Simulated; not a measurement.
# GdSi2Ru2: which magnetic order is lowest

A self-consistent run ends on one state, which hangs on the start. Several orders of GdSi2Ru2 are therefore started and their energies compared.

Program: an electronic-structure code. Level of theory: PBEsol with U = 6 eV on Gd f; plane-wave spin-polarised DFT, collinear, default PAW files, self-consistent single point. Results are calculated unless marked as measured.

**What experiment says.**

For GdRu2Si2, tetragonal ThCr2Si2-type (arc-melted polycrystal, 160Gd enriched, 5 K), “Spin Dynamics of the Centrosymmetric Skyrmion Material GdRu2Si2” (2024, arxiv:2406.04524) gives, by neutron powder diffraction, magnetic Rietveld: moment (ordered moment per Gd, 2-q topological spin-stripe structure with …) 6.98 ± 0.02 μB [model-dependent refinement; ratios of moment components fixed to literature values so …].

This is a report of a sequence of runs, with most program output left out.

In doubt: warnings of the run leave room for a lower electronic state (steps 3, 4, 5), so energies may not be the lowest and differences between runs may mislead.

## Step 1: The starting structure

It takes space group I4/mmm (No. 139, tetragonal). The conventional cell has a = 4.176 Å, b = 4.176 Å, c = 9.607 Å, α = 90.00°, β = 90.00°, γ = 90.00°. Nearest to Gd lie 8 Ru at 3.18 Å and 10 Si at 3.22 to 3.52 Å. Nearest to Si lie 4 Ru at 2.37 Å and 1 Si at 2.57 Å and 5 Gd at 3.22 to 3.52 Å. Nearest to Ru lie 4 Si at 2.37 Å and 4 Ru at 2.95 Å and 4 Gd at 3.18 Å. Farther neighbours are not listed.

## Step 2: Start 1: ferro +

The density is converged from the given moments; the state reached depends on that start.

All moments start parallel, the simplest order.

input.yaml

```yaml
crystal:
  lattice:
    - [-2.0880941803, 2.0880941803, 4.8035851162]
    - [2.0880941803, -2.0880941803, 4.8035851162]
    - [2.0880941803, 2.0880941803, -4.8035851162]
  atoms:
    - { symbol: Gd, position: [0.0, 0.0, 0.0], spin: 7.0 }
    - { symbol: Si, position: [0.36649989, 0.36649989, 0.0] }
    - { symbol: Si, position: [0.63350011, 0.63350011, 0.0] }
    - { symbol: Ru, position: [0.25, 0.75, 0.5] }
    - { symbol: Ru, position: [0.75, 0.25, 0.5] }
magnetization:
  spin_polarized: true
kpoints:
  mp_grid: { grid: [12, 12, 12] }
hamiltonian:
  xc: pbesol
  hubbard:
    sites: [{ species: Gd, l: f, u_eff: 6.0 }]
    projectors: ortho-atomic
scf:
  occupations: { method: fermi_dirac, width: 0.05 }
checkpoint:
  write: ground.run
  compress: false
  write_wavefunctions: false
  write_every: 100000
```

Started as:

```
$ dft run input.yaml --threads 8 --pin off --max-ram 15360MiB --backend cpu --events-out ev --progress --plain --runs-dir out
```

Wall time 12 s (8 threads of Arm Neoverse V2, shared host); peak memory 1.3 GiB; 88 s of CPU time.

Site moment by atom:

```csv
atom,site moment (μB)
Gd1,7.10
Si2,-0.01
Si3,-0.01
Ru4,-0.02
Ru5,-0.02
```

The run ends ferromagnetic, with moments up to 7.10 μB.

## Step 3: Order 2, typed as antiferro q=(0,0,1/2) +−

Wavevectors q are in fractions of the reciprocal vectors of the first cell as typed.

Opposed moments come next; the k mesh has the same density, so that energies compare.

This order needs a doubled cell of 10 atoms.

input.yaml, the sections that differ from step 2:

```yaml
crystal:
  lattice:
    - [-2.0880941803, 2.0880941803, 4.8035851162]
    - [2.0880941803, -2.0880941803, 4.8035851162]
    - [4.1761883606, 4.1761883606, -9.6071702324]
  atoms:
    - { symbol: Gd, position: [0.0, 0.0, 0.0], spin: 7.0 }
    - { symbol: Gd, position: [0.0, 0.0, 0.5], spin: -7.0 }
    - { symbol: Si, position: [0.36649989, 0.36649989, 0.0] }
    - { symbol: Si, position: [0.36649989, 0.36649989, 0.5] }
    - { symbol: Si, position: [0.63350011, 0.63350011, 0.0] }
    - { symbol: Si, position: [0.63350011, 0.63350011, 0.5] }
    - { symbol: Ru, position: [0.25, 0.75, 0.25] }
    - { symbol: Ru, position: [0.25, 0.75, 0.75] }
    - { symbol: Ru, position: [0.75, 0.25, 0.25] }
    - { symbol: Ru, position: [0.75, 0.25, 0.75] }
kpoints:
  mp_grid: { grid: [12, 12, 6] }
# magnetization, hamiltonian, scf, checkpoint: as in step 2
```

Run time: 36 s. Hardware: 8 threads; peak memory 3.4 GiB.

Site moment by atom:

```csv
atom,site moment (μB)
Gd1,7.08
Gd2,-7.08
Si3,0.00
Si4,0.00
Si5,0.00
Si6,0.00
Ru7,0.00
Ru8,0.00
Ru9,0.00
Ru10,0.00
```

The run ends antiferromagnetic, with moments up to 7.08 μB, 1.04 meV an atom above the first run in free energy.

## Step 4: Start 3: antiferro q=(1/2,1/2,1/2) +−

This order needs a doubled cell of 10 atoms.

This run holds the same structure in another cell (a 5.639 → 11.277 Å, b 5.639 → 9.607 Å, c 11.277 → 4.176 Å, α 136.5 → 90.0°, β 136.5 → 68.3°, γ 63.2 → 31.6°).

input.yaml, the sections that differ from step 3:

```yaml
crystal:
  lattice:
    - [-4.1761883606, 4.1761883606, 9.6071702324]
    - [0.0, 0.0, 9.6071702324]
    - [0.0, 4.1761883606, 0.0]
  atoms:
    - { symbol: Gd, position: [0.0, 0.0, 0.0], spin: 7.0 }
    - { symbol: Gd, position: [0.5, 0.0, 0.0], spin: -7.0 }
    - { symbol: Si, position: [0.0, 0.36649989, 0.0] }
    - { symbol: Si, position: [0.5, 0.36649989, 0.0] }
    - { symbol: Si, position: [0.0, 0.63350011, 0.0] }
    - { symbol: Si, position: [0.5, 0.63350011, 0.0] }
    - { symbol: Ru, position: [0.5, 0.75, 0.5] }
    - { symbol: Ru, position: [0.0, 0.75, 0.5] }
    - { symbol: Ru, position: [0.0, 0.25, 0.5] }
    - { symbol: Ru, position: [0.5, 0.25, 0.5] }
kpoints:
  mp_grid: { grid: [6, 12, 12] }
# magnetization, hamiltonian, scf, checkpoint: as in step 3
```

The job ended after 26 s (8 threads; peak memory 2.5 GiB).

Site moment by atom:

```csv
atom,site moment (μB)
Gd1,7.07
Gd2,-7.07
Si3,0.01
Si4,-0.01
Si5,0.01
Si6,-0.01
Ru7,0.00
Ru8,0.00
Ru9,0.00
Ru10,0.00
```

The run ends antiferromagnetic, with moments up to 7.07 μB, 1.61 meV an atom above the first run in free energy.

## Step 5: Run 4 (antiferro q=(0,1/2,0) +−)

This order needs a doubled cell of 10 atoms.

This run holds the same structure in another cell (a 11.277 → 5.639 Å, b 9.607 → 11.277 Å, c 4.176 → 5.639 Å, α 90.0 → 136.5°, β 68.3 → 136.5°, γ 31.6 → 63.2°).

input.yaml, the sections that differ from step 4:

```yaml
crystal:
  lattice:
    - [-2.0880941803, 2.0880941803, 4.8035851162]
    - [4.1761883606, -4.1761883606, 9.6071702324]
    - [2.0880941803, 2.0880941803, -4.8035851162]
  atoms:
    - { symbol: Gd, position: [0.0, 0.0, 0.0], spin: 7.0 }
    - { symbol: Gd, position: [0.0, 0.5, 0.0], spin: -7.0 }
    - { symbol: Si, position: [0.36649989, 0.183249945, 0.0] }
    - { symbol: Si, position: [0.36649989, 0.683249945, 0.0] }
    - { symbol: Si, position: [0.63350011, 0.316750055, 0.0] }
    - { symbol: Si, position: [0.63350011, 0.816750055, 0.0] }
    - { symbol: Ru, position: [0.25, 0.375, 0.5] }
    - { symbol: Ru, position: [0.25, 0.875, 0.5] }
    - { symbol: Ru, position: [0.75, 0.125, 0.5] }
    - { symbol: Ru, position: [0.75, 0.625, 0.5] }
kpoints:
  mp_grid: { grid: [12, 6, 12] }
# magnetization, hamiltonian, scf, checkpoint: as in step 4
```

The job ended after 57 s (8 threads; peak memory 4.9 GiB; 7.4 min of CPU time).

The run ends antiferromagnetic, with moments up to 7.08 μB, 0.810 meV an atom above the first run in free energy.

## Step 6: The states side by side

Lowest of the starts tried; no proof of the ground state. Ranking, by row:

```csv
typed order,final state,order kept,energy over the lowest (meV an atom),energy (meV a magnetic atom),largest moment (μB),net moment (μB a cell),atoms
ferro +,ferromagnetic,yes,0,0,7.098,7.187,5
"antiferro q=(0,1/2,0) +-",antiferromagnetic,yes,0.81,4.048,7.083,0,10
"antiferro q=(0,0,1/2) +-",antiferromagnetic,yes,1.038,5.189,7.08,0,10
"antiferro q=(1/2,1/2,1/2) +-",antiferromagnetic,yes,1.607,8.033,7.07,0,10
```

## Step 7: Against a Heisenberg model

Couplings from a run on the lowest state (constrained moments), the nearest shells, then any above a tenth of the largest J:

```csv
pair,distance (Å),mean J (meV),range within the shell (meV)
Gd–Gd,4.18,0.147,0
Gd–Gd,5.64,0.559,0
Gd–Gd,5.91,-0.0468,0
Gd–Gd,8.17,0.0392,0
Gd–Gd,8.35,-0.00898,0
Gd–Gd,9.34,-0.0162,0
Gd–Gd,9.61,0.118,0
Gd–Gd,10.08,-0.0179,0
```

With E = −Σ J e·e over ordered pairs, summed pair by pair out to 11.68 Å, the orders cost (meV a magnetic atom):

```csv
typed order,self-consistent,from the couplings
ferro +,0.0,0.0
"antiferro q=(0,1/2,0) +-",4.0,5.3
"antiferro q=(0,0,1/2) +-",5.2,5.9
"antiferro q=(1/2,1/2,1/2) +-",8.0,9.1
```

## Step 8: What came out

| Property | Result |
| --- | --- |
| lowest state found | ferromagnetic (typed ferro +) |
| largest site moment in that state | 7.10 μB |
| net moment a cell in that state | 7.19 μB |
| next state | antiferromagnetic, 4.05 meV a magnetic atom higher |

Of the runs that finished, the ferromagnetic state from the start «ferro +» lies lowest, with moments up to 7.10 μB, 4.0 meV a magnetic atom below the next, an antiferromagnetic state. The moments on Gd change by no more than 1 % between the orders, so they keep their size. A coupling run on the lowest state with moments reads a negative rotation (-1.1 meV a cell at q = (0.08, -0.08, 0.08) of its cell, a point of a coarse mesh), so another order, collinear or not, may lie lower; for orders in the ranking the self-consistent energies outweigh this reading. The couplings rank the orders as the self-consistent runs do; the largest miss is 1.28 meV, on an order at 4.05 meV.

Caveats: Only free energies at a smearing of 0.05 eV are compared; with states at the Fermi level the differences shift at zero width. Only 4 distinct end states were reached, which is no proof of the ground state: further patterns and wavevectors are not in the ranking. Computed site moments are spin alone, inside a sphere; measured ones hold the orbital part as well. The cell is a computed entry of a database, at its computed volume; whether it is the phase that this substance takes at low temperature was not checked, so the results belong to this structure alone. The 4f shell is half filled, so it carries no orbital moment to first order.

Calculation against experiment:

| quantity | measured | PBEsol with U = 6 eV on Gd f |
| --- | --- | --- |
| moment (Gd) (μB) | 6.98 | 7.10 (+1.7 %) |

Measured values from arxiv:2406.04524 (2024).

Verdict: The moment is off by +1.7 %. No cell relaxation is part of this session.

[Logs and program files are shortened in this print: banners, set-up blocks, solver, clock and traceback lines can be left out without a mark of their own.]

[Logs are printed without paths, hosts, clocks, repeated set-up lines and the standing remarks that a program may print on its own settings, such as how far it seeks lower states.]

[Hosts, paths, dates, database ids (printed as entryN), source tags and the programs' standing remarks are cut or masked in the printed files.]

[Where a cell is said to come from a database of computed structures, the database is the Materials Project.]
